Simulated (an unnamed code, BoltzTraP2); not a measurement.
# Band extrema and thermoelectric coefficients of LiVO2, part 2 of 4

How do electrons and holes move in LiVO2? Find the band edges, their curvature and the transport coefficients against doping.

unnamed code; DFT PBEsol+U, scalar-relativistic, plane waves, PAW.

So far, gap on the ground-state mesh (eV): step 2 (a first look on a coarse mesh) 1.64.

### Step 3. Rough relaxation

The start is far from rest, so a rough relaxation on the coarse mesh comes first.

Input file input.yaml:

```yaml
crystal:
  lattice:
    - [1.41865, 0.819058, 4.924467]
    - [-1.41865, 0.819058, 4.924467]
    - [0.0, -1.638116, 4.924467]
  atoms:
    - { symbol: Li, position: [1.0, 0.0, 0.0] }
    - { symbol: V, position: [0.5, 0.5, 0.5], spin: 1.65 }
    - { symbol: O, position: [0.2418, 0.2418, 0.2418] }
    - { symbol: O, position: [0.7582, 0.7582, 0.7582] }
kpoints:
  mp_grid: { grid: [9, 9, 9] }
hamiltonian:
  xc: pbesol
  hubbard: { sites: [{ species: V, l: d, u_eff: 3.25 }] }
scf:
  occupations: { method: gaussian, width: 0.1 }
output:
  forces: true
  stress: true
  eigenvalues: true
  populations: true
magnetization:
  spin_polarized: true
relax:
  adjacent_minimum: "off"
  f_tol: 0.05
  max_steps: 80
  cell: { stress_tol: 0.5 }
```

Command:

```
dft run input.yaml --threads 2 --pin off --max-ram 5120MiB --backend cpu --events-out ev --progress --plain --runs-dir out
```

Numbers of over 12 decimals in the logs are rounded to 6 here.

The log of the run:

```text
[...]
Crystal: 4 atoms, lattice volume = 34.332 Å³
Basis set: ecut = 420 eV, 671 PW (Γ), FFT grids on a1−a3, a2−a3, a3, exchange–correlation on 40×40×72 points (8 copies of the dense FFT grid, shifted against one another)
Bands: 19, of which v1, the nominal top of the filled ones, is band 14 counted from 1 (13 counted from 0)
Symmetry: 12 space group operations
[...]
k-points: 85 of 729
[...]
Starting moments: Σ|m| = 1.65 μB on 1 of 4 sites
[...]
SCF iter   1: F=—  HF=-4211.300760 eV  |F-HF|=—  |Δ(HF+E_count)|=         —  Δρ=9.18e-2 (↑9.18e-2 ↓3.18e-2)  dr2=5.14e0  dr2_m=4.56e-1  M=2.000 μB ∫|m|=2.207 μB  β_m=1.00  ethr=3.10e-3  ⟨swp⟩=4.7  Hψ=12488  notcnv=0
[...]
SCF iter  19: F=-4211.555126 eV  HF=-4211.555126 eV  |F-HF|=2.55e-8  |Δ(HF+E_count)|=   1.07e-8  Δρ=4.85e-6 (↑4.85e-6 ↓3.83e-6)  dr2=3.57e-8  dr2_m=3.62e-10  M=2.000 μB ∫|m|=2.045 μB  ethr=3.57e-10  ⟨swp⟩=3.5  Hψ=11502  notcnv=0
SCF 1 converged in 19 iterations: F = -4211.555126 eV  dr2 = 3.57e-8
[...]
relax step   1: F+E_penalty+E_count = -4211.55512578 eV  Δ(F+E_penalty+E_count) = +0.000e0 eV  max|allowed force component| = 9.271e-1 eV/Å  Δτ_max = 0.0000 Å  P = +13.684 GPa  Ω = 34.332 Å³  (19 SCF iters, dr2 threshold 1.00e-7 eV, accepted)
Crystal: 4 atoms, lattice volume = 35.207 Å³
Basis set: ecut = 420 eV, 675 PW (Γ), FFT grids on a1−a3, a2−a3, a3, exchange–correlation on 40×40×72 points (8 copies of the dense FFT grid, shifted against one another)
[...]
Starting moments: Σ|m| = 1.65 μB on 1 of 4 sites; this step starts from the density that it was given
[...]
iter 1 solved again at ethr=4.25e-5 eV; its pass at ethr=3.10e-3 eV (dr2=1.19e-2 eV) is discarded
[...]
SCF iter   8: F=-4211.675031 eV  HF=-4211.675031 eV  |F-HF|=3.88e-9  |Δ(HF+E_count)|=   1.15e-8  Δρ=5.66e-6 (↑5.66e-6 ↓3.10e-6)  dr2=4.18e-9  dr2_m=5.05e-9  M=2.000 μB ∫|m|=2.053 μB  ethr=1.01e-9  ⟨swp⟩=1.8  Hψ=10637  notcnv=0
SCF 2 converged in 8 iterations: F = -4211.675031 eV  dr2 = 4.18e-9
relax step   2: F+E_penalty+E_count = -4211.67503123 eV  Δ(F+E_penalty+E_count) = -1.199e-1 eV  max|allowed force component| = 4.013e-1 eV/Å  Δτ_max = 0.0173 Å  P = +4.809 GPa  Ω = 35.207 Å³  energy of the carried Pulay correction = -4.181e-3 eV  (8 SCF iters, dr2 threshold 4.00e-7 eV, accepted)
Crystal: 4 atoms, lattice volume = 35.725 Å³
Basis set: ecut = 420 eV, 677 PW (Γ), FFT grids on a1−a3, a2−a3, a3, exchange–correlation on 40×40×72 points (8 copies of the dense FFT grid, shifted against one another)
[...]
SCF iter   7: F=-4211.686238 eV  HF=-4211.686238 eV  |F-HF|=9.79e-10  |Δ(HF+E_count)|=   1.72e-7  Δρ=5.03e-6 (↑5.03e-6 ↓2.73e-6)  dr2=1.15e-8  dr2_m=3.18e-9  M=2.000 μB ∫|m|=2.058 μB  ethr=4.11e-10  ⟨swp⟩=1.9  Hψ=10249  notcnv=0
SCF 3 converged in 7 iterations: F = -4211.686238 eV  dr2 = 1.15e-8
relax step   3: F+E_penalty+E_count = -4211.68623772 eV  Δ(F+E_penalty+E_count) = -1.121e-2 eV  max|allowed force component| = 5.698e-2 eV/Å  Δτ_max = 0.0088 Å  P = +1.014 GPa  Ω = 35.725 Å³  energy of the carried Pulay correction = -6.607e-3 eV  (7 SCF iters, dr2 threshold 4.00e-7 eV, accepted)
[...]
relax step   4: F+E_penalty+E_count = -4211.68611206 eV  Δ(F+E_penalty+E_count) = +1.257e-4 eV  max|allowed force component| = 8.346e-3 eV/Å  Δτ_max = 0.0005 Å  P = +0.076 GPa  Ω = 35.893 Å³  energy of the carried Pulay correction = -7.391e-3 eV  (5 SCF iters, dr2 threshold 4.00e-7 eV, accepted)
[...]
relax step   5: F+E_penalty+E_count = -4211.69842853 eV  Δ(F+E_penalty+E_count) = -1.232e-2 eV  max|allowed force component| = 7.849e-3 eV/Å  Δτ_max = 0.0000 Å  P = +0.626 GPa  Ω = 35.893 Å³  stress off target by 8.54e-1 GPa  SCF on the basis re-selected at this cell (its energy is not comparable with the rows above)  (6 SCF iters)
[...]
relax step   6: F+E_penalty+E_count = -4211.69809802 eV  Δ(F+E_penalty+E_count) = +3.305e-4 eV  max|allowed force component| = 1.046e-2 eV/Å  Δτ_max = 0.0032 Å  P = +0.057 GPa  Ω = 36.057 Å³  energy of the carried Pulay correction = -7.718e-4 eV  (6 SCF iters, dr2 threshold 4.00e-7 eV, accepted)
[...]
SCF iter   4: F=-4211.698877 eV  HF=-4211.698877 eV  |F-HF|=5.94e-9  |Δ(HF+E_count)|=   2.17e-7  Δρ=1.65e-6 (↑1.38e-6 ↓1.65e-6)  dr2=5.32e-10  dr2_m=1.12e-10  M=2.000 μB ∫|m|=2.060 μB  ethr=1.43e-11  ⟨swp⟩=2.5  Hψ=11170  notcnv=0
SCF 7 converged in 4 iterations: F = -4211.698877 eV  dr2 = 5.32e-10
relax step   7: F+E_penalty+E_count = -4211.69887684 eV  Δ(F+E_penalty+E_count) = -7.788e-4 eV  max|allowed force component| = 1.045e-2 eV/Å  Δτ_max = 0.0000 Å  P = +0.067 GPa  Ω = 36.057 Å³  stress off target by 9.84e-2 GPa  SCF on the basis re-selected at this cell (its energy is not comparable with the rows above)  (4 SCF iters)
[...]
SCF converged after 4 iterations
Magnetization: 2.0000 μB (15.0000 up, 13.0000 down)
Absolute magnetization: 2.0601 μB (∫|ρ↑−ρ↓|, with the PAW one-centre terms)
[...]
Per-site moments (μB) at R_I (Å): [(-0.00169498, 0.881965), (1.547316, 0.836224), (0.00641797, 0.836224), (0.00641797, 0.836224)]
Free energy (F): -4211.698877 eV
[...]
Internal energy: -4211.698877 eV  (E = F + TS)
E sigma→0 (E₀):  -4211.698877 eV
Fermi energy:    10.915069 eV
[...]
--- Forces (eV/Å), atoms counted from 1 ---
  atom   1  Li     0.00000000     0.00000000     0.00000000
  atom   2  V      0.00000000     0.00000000    -0.00000000
  atom   3  O      0.00000000    -0.00000000     0.01045043
  atom   4  O     -0.00000000     0.00000000    -0.01045043
  max |Σ_I F_I| component: 2.63e-31 eV/Å
--- Stress (GPa, compression-positive) ---
        0.098360       0.000000       0.000000
        0.000000       0.098360      -0.000000
        0.000000      -0.000000       0.003917
  P = ⅓ Tr σ = 0.0669 GPa (0.669 kbar)
--- Band table (eV; the first three rows and the last of 170) ---
  k-point 0 ↑: bands = [... 10 lower, 8.0490, 8.1511, 8.1511, 8.5243, 8.5243, 12.0252, 14.1995, 14.1995, ... 1 higher]
  k-point 1 ↑: bands = [... 10 lower, 7.2080, 7.5332, 8.1260, 8.9310, 9.0950, 12.0564, 13.8821, 14.1657, ... 1 higher]
  k-point 2 ↑: bands = [... 10 lower, 5.9345, 6.9768, 7.8878, 9.1640, 9.6001, 12.1132, 13.6856, 14.1186, ... 1 higher]
  k-point 84 ↓: bands = [... 10 lower, 7.0882, 7.5268, 7.9234, 13.1860, 13.6612, 13.8840, 14.9300, 15.2491, ... 1 higher]
Occupation matrices written to <dir>
--- Relaxed structure (5 steps of the walk, 5 accepted, 2 SCFs on fresh bases) ---
  F+E_penalty+E_count = -4211.69887684 eV   max|allowed force component| = 1.045e-2 eV/Å   (the final SCF, on the basis selected at the relaxed cell)
  cell:  # Å, volume = 36.0568 Å³
    - [1.469224, 0.848257, 4.821919]
    - [-1.469224, 0.848257, 4.821919]
    - [0, -1.696514, 4.821919]
  atoms:
    - { symbol: Li, position: [1.0, 5.551115123125783e-17, 0.0] }
    - { symbol: V, position: [0.500000, 0.500000, 0.500000] }
    - { symbol: O, position: [0.243378, 0.243378, 0.243378] }
    - { symbol: O, position: [0.756622, 0.756622, 0.756622] }
--- Löwdin populations: 4 sites ---
  site symbol       q [e]    m [muB]
     0     Li      2.2846     0.0037
     1      V     11.7442     1.9844
     2      O      6.9041     0.0010
     3      O      6.9041     0.0010
  spilling = 0.005823 (of n_electrons = 28.000000)
```

Elapsed: 27 s, on 2 threads of Intel Xeon Platinum 8488C (Sapphire Rapids), shared host; peak memory 0.51 GiB.

Relaxation path:

| step | energy less that of the first step (eV) | largest force component (eV/Å) | pressure (GPa) | volume (Å³) |
| --- | --- | --- | --- | --- |
| 1 | 0.0000 | 0.9271 | 13.68 | 34.33 |
| 2 | -0.1199 | 0.4013 | 4.81 | 35.21 |
| 3 | -0.1311 | 0.0570 | 1.01 | 35.72 |
| 4 | -0.1310 | 0.0083 | 0.08 | 35.89 |
| 5* | -0.1433 | 0.0078 | 0.63 | 35.89 |
| 6 | -0.1430 | 0.0105 | 0.06 | 36.06 |
| 7* | -0.1438 | 0.0104 | 0.07 | 36.06 |

Relaxation steps marked * repeat the geometry before them on a plane-wave basis chosen anew for their cell, so energy and pressure can jump there.

The run keeps the 12 symmetry operations that it works with, so distortions that break them were not tested.

| conventional cell, symmetrised | before | after | change |
| --- | --- | --- | --- |
| a (Å) | 2.837 | 2.938 | +3.6 % |
| b (Å) | 2.837 | 2.938 | +3.6 % |
| c (Å) | 14.773 | 14.466 | -2.1 % |
| volume (Å³/atom) | 8.58 | 9.01 | +5.0 % |

The atoms that moved most (Å, as changes of fractional coordinates times the final cell):

| atom | dx | dy | dz | length |
| --- | --- | --- | --- | --- |
| O3 | 0.000 | 0.000 | 0.023 | 0.023 |
| O4 | 0.000 | 0.000 | -0.023 | 0.023 |

Final coordinates:

```cif
data_structure
_symmetry_space_group_name_H-M 'P 1'
_symmetry_Int_Tables_number 1
_cell_length_a 5.1117
_cell_length_b 5.1117
_cell_length_c 5.1117
_cell_angle_alpha 33.408
_cell_angle_beta 33.408
_cell_angle_gamma 33.408
_cell_volume 36.06
loop_
_atom_site_label
_atom_site_type_symbol
_atom_site_fract_x
_atom_site_fract_y
_atom_site_fract_z
_atom_site_occupancy
Li1 Li 0.00000 0.00000 0.00000 1
V2 V 0.50000 0.50000 0.50000 1
O3 O 0.24338 0.24338 0.24338 1
O4 O 0.75662 0.75662 0.75662 1
```

Numbers from this step:

| Item | Value |
| --- | --- |
| free energy | -4211.6989 eV |
| absolute magnetization | 2.060 μB |
| site moments | -0.001695, 1.547, 0.006418, 0.006418 μB |
| pressure | 0.06688 GPa |
| energy per atom | -1052.9247 eV |
| volume per atom | 9.014 Å³ |
| gap by spin | 1.686, 4.025 eV |
| gap on the ground-state mesh | 1.686 eV |
| direct gap on the ground-state mesh | 1.686 eV |

The relaxation ends with a largest force component of 0.010 eV/Å and a pressure of 0.07 GPa.

### Step 4. Relaxing the structure

Gaps and masses hang on the geometry, which is therefore relaxed at this level first.

Input file input.yaml:

```yaml
crystal:
  lattice:
    - [1.469224494, 0.8482571571, 4.8219194552]
    - [-1.469224494, 0.8482571571, 4.8219194552]
    - [0.0, -1.6965143142, 4.8219194552]
  atoms:
    - { symbol: Li, position: [1.0, 0.0, 0.0] }
    - { symbol: V, position: [0.5, 0.5, 0.5], spin: 1.7 }
    - { symbol: O, position: [0.2433783678, 0.2433783678, 0.2433783678] }
    - { symbol: O, position: [0.7566216322, 0.7566216322, 0.7566216322] }
kpoints:
  mp_grid: { grid: [12, 12, 12] }
hamiltonian:
  xc: pbesol
  hubbard: { sites: [{ species: V, l: d, u_eff: 3.25 }] }
scf:
  occupations: { method: gaussian, width: 0.02 }
output:
  forces: true
  stress: true
  eigenvalues: true
  populations: true
  write_density: true
  write_potential: true
  elf: true
  volumetric_format: npy
magnetization:
  spin_polarized: true
relax:
  adjacent_minimum: "off"
  f_tol: 0.005
  max_steps: 80
  cell: { stress_tol: 0.05 }
```

The log of the run:

```text
[...]
Crystal: 4 atoms, lattice volume = 36.057 Å³
Basis set: ecut = 420 eV, 683 PW (Γ), FFT grids on a1−a2, a2, −a2+a3, exchange–correlation on 40×72×40 points (8 copies of the dense FFT grid, shifted against one another)
Bands: 19, of which v1, the nominal top of the filled ones, is band 14 counted from 1 (13 counted from 0)
Symmetry: 12 space group operations
[...]
k-points: 189 of 1728
[...]
Starting moments: Σ|m| = 1.7 μB on 1 of 4 sites
[...]
SCF iter   1: F=—  HF=-4211.390576 eV  |F-HF|=—  |Δ(HF+E_count)|=         —  Δρ=9.74e-2 (↑9.74e-2 ↓3.23e-2)  dr2=5.80e0  dr2_m=5.26e-1  M=2.000 μB ∫|m|=2.371 μB  β_m=1.00  ethr=3.10e-3  ⟨swp⟩=4.0  Hψ=28254  notcnv=0
[...]
SCF iter  21: F=-4211.698910 eV  HF=-4211.698910 eV  |F-HF|=2.07e-8  |Δ(HF+E_count)|=   1.83e-9  Δρ=5.41e-6 (↑5.41e-6 ↓3.80e-6)  dr2=2.36e-8  dr2_m=7.91e-10  M=2.000 μB ∫|m|=2.060 μB  ethr=1.22e-10  ⟨swp⟩=6.3  Hψ=37789  notcnv=0
SCF 1 converged in 21 iterations: F = -4211.698910 eV  dr2 = 2.36e-8
[...]
relax step   1: F+E_penalty+E_count = -4211.69890975 eV  Δ(F+E_penalty+E_count) = +0.000e0 eV  max|allowed force component| = 1.041e-2 eV/Å  Δτ_max = 0.0000 Å  P = +0.069 GPa  Ω = 36.057 Å³  (21 SCF iters, dr2 threshold 1.00e-7 eV, accepted)
Crystal: 4 atoms, lattice volume = 36.058 Å³
[...]
SCF iter   5: F=-4211.698915 eV  HF=-4211.698915 eV  |F-HF|=1.18e-9  |Δ(HF+E_count)|=   8.77e-9  Δρ=1.52e-6 (↑1.52e-6 ↓1.44e-6)  dr2=4.54e-10  dr2_m=3.92e-10  M=2.000 μB ∫|m|=2.060 μB  ethr=8.07e-11  ⟨swp⟩=4.5  Hψ=35147  notcnv=0
SCF 2 converged in 5 iterations: F = -4211.698915 eV  dr2 = 4.54e-10
relax step   2: F+E_penalty+E_count = -4211.69891491 eV  Δ(F+E_penalty+E_count) = -5.155e-6 eV  max|allowed force component| = 4.203e-3 eV/Å  Δτ_max = 0.0004 Å  P = +0.019 GPa  Ω = 36.058 Å³  energy of the carried Pulay correction = -4.135e-6 eV  (5 SCF iters, dr2 threshold 2.51e-8 eV, accepted)
[...]
SCF iter   5: F=-4211.698927 eV  HF=-4211.698927 eV  |F-HF|=1.18e-11  |Δ(HF+E_count)|=  8.64e-11  Δρ=1.98e-7 (↑1.98e-7 ↓1.48e-7)  dr2=2.18e-11  dr2_m=1.36e-12  M=2.000 μB ∫|m|=2.060 μB  ethr=1.00e-12  ⟨swp⟩=5.0  Hψ=26193  notcnv=0
SCF 3 converged in 5 iterations: F = -4211.698927 eV  dr2 = 2.18e-11
relax step   3: F+E_penalty+E_count = -4211.69892735 eV  Δ(F+E_penalty+E_count) = -1.244e-5 eV  max|allowed force component| = 4.184e-3 eV/Å  Δτ_max = 0.0000 Å  P = +0.020 GPa  Ω = 36.058 Å³  stress off target by 2.25e-2 GPa  SCF on the basis re-selected at this cell (its energy is not comparable with the rows above)  (5 SCF iters)
[...]
SCF converged after 5 iterations
Magnetization: 2.0000 μB (15.0000 up, 13.0000 down)
Absolute magnetization: 2.0602 μB (∫|ρ↑−ρ↓|, with the PAW one-centre terms)
[...]
Per-site moments (μB) at R_I (Å): [(-0.0017006, 0.881857), (1.547561, 0.836334), (0.00636564, 0.836334), (0.00636564, 0.836334)]
Free energy (F): -4211.698927 eV
[...]
Internal energy: -4211.698927 eV  (E = F + TS)
E sigma→0 (E₀):  -4211.698927 eV
Fermi energy:    10.913608 eV
[...]
--- Forces (eV/Å), atoms counted from 1 ---
  atom   1  Li     0.00000000    -0.00000000     0.00000000
  atom   2  V      0.00000000     0.00000000     0.00000000
  atom   3  O      0.00000000    -0.00000000     0.00418353
  atom   4  O      0.00000000     0.00000000    -0.00418353
  max |Σ_I F_I| component: 4.63e-18 eV/Å
--- Stress (GPa, compression-positive) ---
        0.018640       0.000000      -0.000000
        0.000000       0.018640      -0.000000
       -0.000000      -0.000000       0.022488
  P = ⅓ Tr σ = 0.0199 GPa (0.199 kbar)
--- Band table (eV; the first three rows and the last of 378) ---
  k-point 0 ↑: bands = [... 10 lower, 8.0518, 8.1500, 8.1500, 8.5217, 8.5217, 12.0243, 14.1964, 14.1964, ... 1 higher]
  k-point 1 ↑: bands = [... 10 lower, 7.5204, 7.7133, 8.1126, 8.8350, 8.9308, 12.0432, 13.9867, 14.1758, ... 1 higher]
  k-point 2 ↑: bands = [... 10 lower, 6.5371, 7.2042, 8.0773, 9.0684, 9.3784, 12.0833, 13.7207, 14.1348, ... 1 higher]
  k-point 188 ↓: bands = [... 10 lower, 6.4228, 8.1070, 8.1070, 13.1782, 13.6614, 13.6614, 15.2491, 15.2491, ... 1 higher]
Occupation matrices written to <dir>
--- Relaxed structure (2 steps of the walk, 2 accepted, 1 SCFs on fresh bases) ---
[...]
cell:  # Å, volume = 36.0577 Å³
    - [1.469511, 0.848423, 4.820156]
    - [-1.469511, 0.848423, 4.820156]
    - [0, -1.696846, 4.820156]
  atoms:
    - { symbol: Li, position: [1.000000, -5.551115123125783e-17, 0.0] }
    - { symbol: V, position: [0.500000, 0.500000, 0.500000] }
    - { symbol: O, position: [0.243405, 0.243405, 0.243405] }
    - { symbol: O, position: [0.756595, 0.756595, 0.756595] }
--- Löwdin populations: 4 sites ---
  site symbol       q [e]    m [muB]
     0     Li      2.2847     0.0037
     1      V     11.7440     1.9845
     2      O      6.9041     0.0009
     3      O      6.9041     0.0009
  spilling = 0.005824 (of n_electrons = 28.000000)
```

Wall time 32 s (2 threads); peak memory 0.71 GiB; 62 s of CPU time.

Little changed from the start: no atom moved by 0.005 Å and no cell edge by 0.1 %.

This step gave:

* site moments: -0.001701, 1.548, 0.006366, 0.006366 μB
* pressure: 0.01992 GPa
* gap by spin: 1.686, 3.986 eV

Spin density in the ac plane of the conventional cell at fractional y = 0.000, with atoms of Li and V and O within 0.2 Å of it.

Ten even steps from '0' (0.0 e/Å³) to '9' (1.6 e/Å³), each cell a mean:
```
00000000000000
00000000000000
00000000000000
00000000000000
00000011100000
00000000000000
00000000000000
00000000000000
00000000000000
00000000000000
00000000000000
98521000001368
65321000001245
00000000000000
00000000000000
00000000000000
00000000000000
00000000000000
00000000000000
00000011100000
00000000000000
00000000000000
00000000000000
00000000000000
```
Columns run along a (2.9 Å), rows up along c (14.5 Å), edges of the conventional cell, whose origin can differ from the input's. Atoms in or near the plane, at fractional coordinates: Li at (0.00, 0.00), V at (0.00, 0.50), O at (0.00, 0.24), O at (0.00, 0.76).

ELF in the ac plane of the conventional cell at fractional y = 0.000, with atoms of Li and V and O within 0.2 Å of it. It is the smooth field of the valence electrons, not physical close to the nuclei.

Ten even steps from '0' (0.02) to '9' (0.84), each cell a mean:
```
76301223210136
00024677763100
00123455543100
21111112111111
77642123212567
67996311247987
89986310147999
55421000001345
00001122211000
00124677764200
32223466643222
88752112112688
77642223212577
11124577653111
00124566653100
10000000000001
77642100013567
78997410148998
67985311136887
66431123211356
11111122111111
00124566653210
10013567653100
98510111110169
```
Columns run along a (2.9 Å), rows up along c (14.5 Å), edges of the conventional cell, whose origin can differ from the input's. Atoms in or near the plane, at fractional coordinates: Li at (0.00, 0.00), V at (0.00, 0.50), O at (0.00, 0.24), O at (0.00, 0.76).

Valence density in the ac plane of the conventional cell at fractional y = 0.000, with atoms of Li and V and O within 0.2 Å of it. It is the smooth field of the valence electrons, not physical close to the nuclei.

Ten steps, logarithmic in the rise over the least value, from '_' (0 e/Å³) to '@' (12 e/Å³), each cell a mean:
```
##**==..____......____..==**
______....::----::::....____
____....::----------::..____
........::--------::::......
++++==--::::------::::--==++
%%%%##++--::......::==++##%%
##**++==::..______..--==**##
::::....______________....::
____________......__________
______..::::::--::::....____
++====--::::------::::--==++
@@@@%%**--::::::::::==**%%@@
@@%%##++--::::::::::--**##%%
--::::::::--------::::::::--
______....::::::::::..______
____________________________
----::....__________..::::--
%%##**==--....__..::--++**##
%%##**++--::::..::::--++####
==----::::::------::::::----
........::--------::::......
______..::----------::..____
....__....::::::::::..____..
%%##++..______________::++##
```
Columns run along a (2.9 Å), rows up along c (14.5 Å), edges of the conventional cell, whose origin can differ from the input's. Atoms in or near the plane, at fractional coordinates: Li at (0.00, 0.00), V at (0.00, 0.50), O at (0.00, 0.24), O at (0.00, 0.76).

(Part 2 of 4 ends here.)

[Launcher and loader lines and one remark on files are left out of these logs.]

[Logs are printed without paths, hosts, clocks, repeated set-up lines and the standing remarks that a program may print on its own settings, such as how far it seeks lower states.]

[Hosts, paths, dates, database ids (printed as entryN), source tags and the programs' standing remarks are cut or masked in the printed files.]
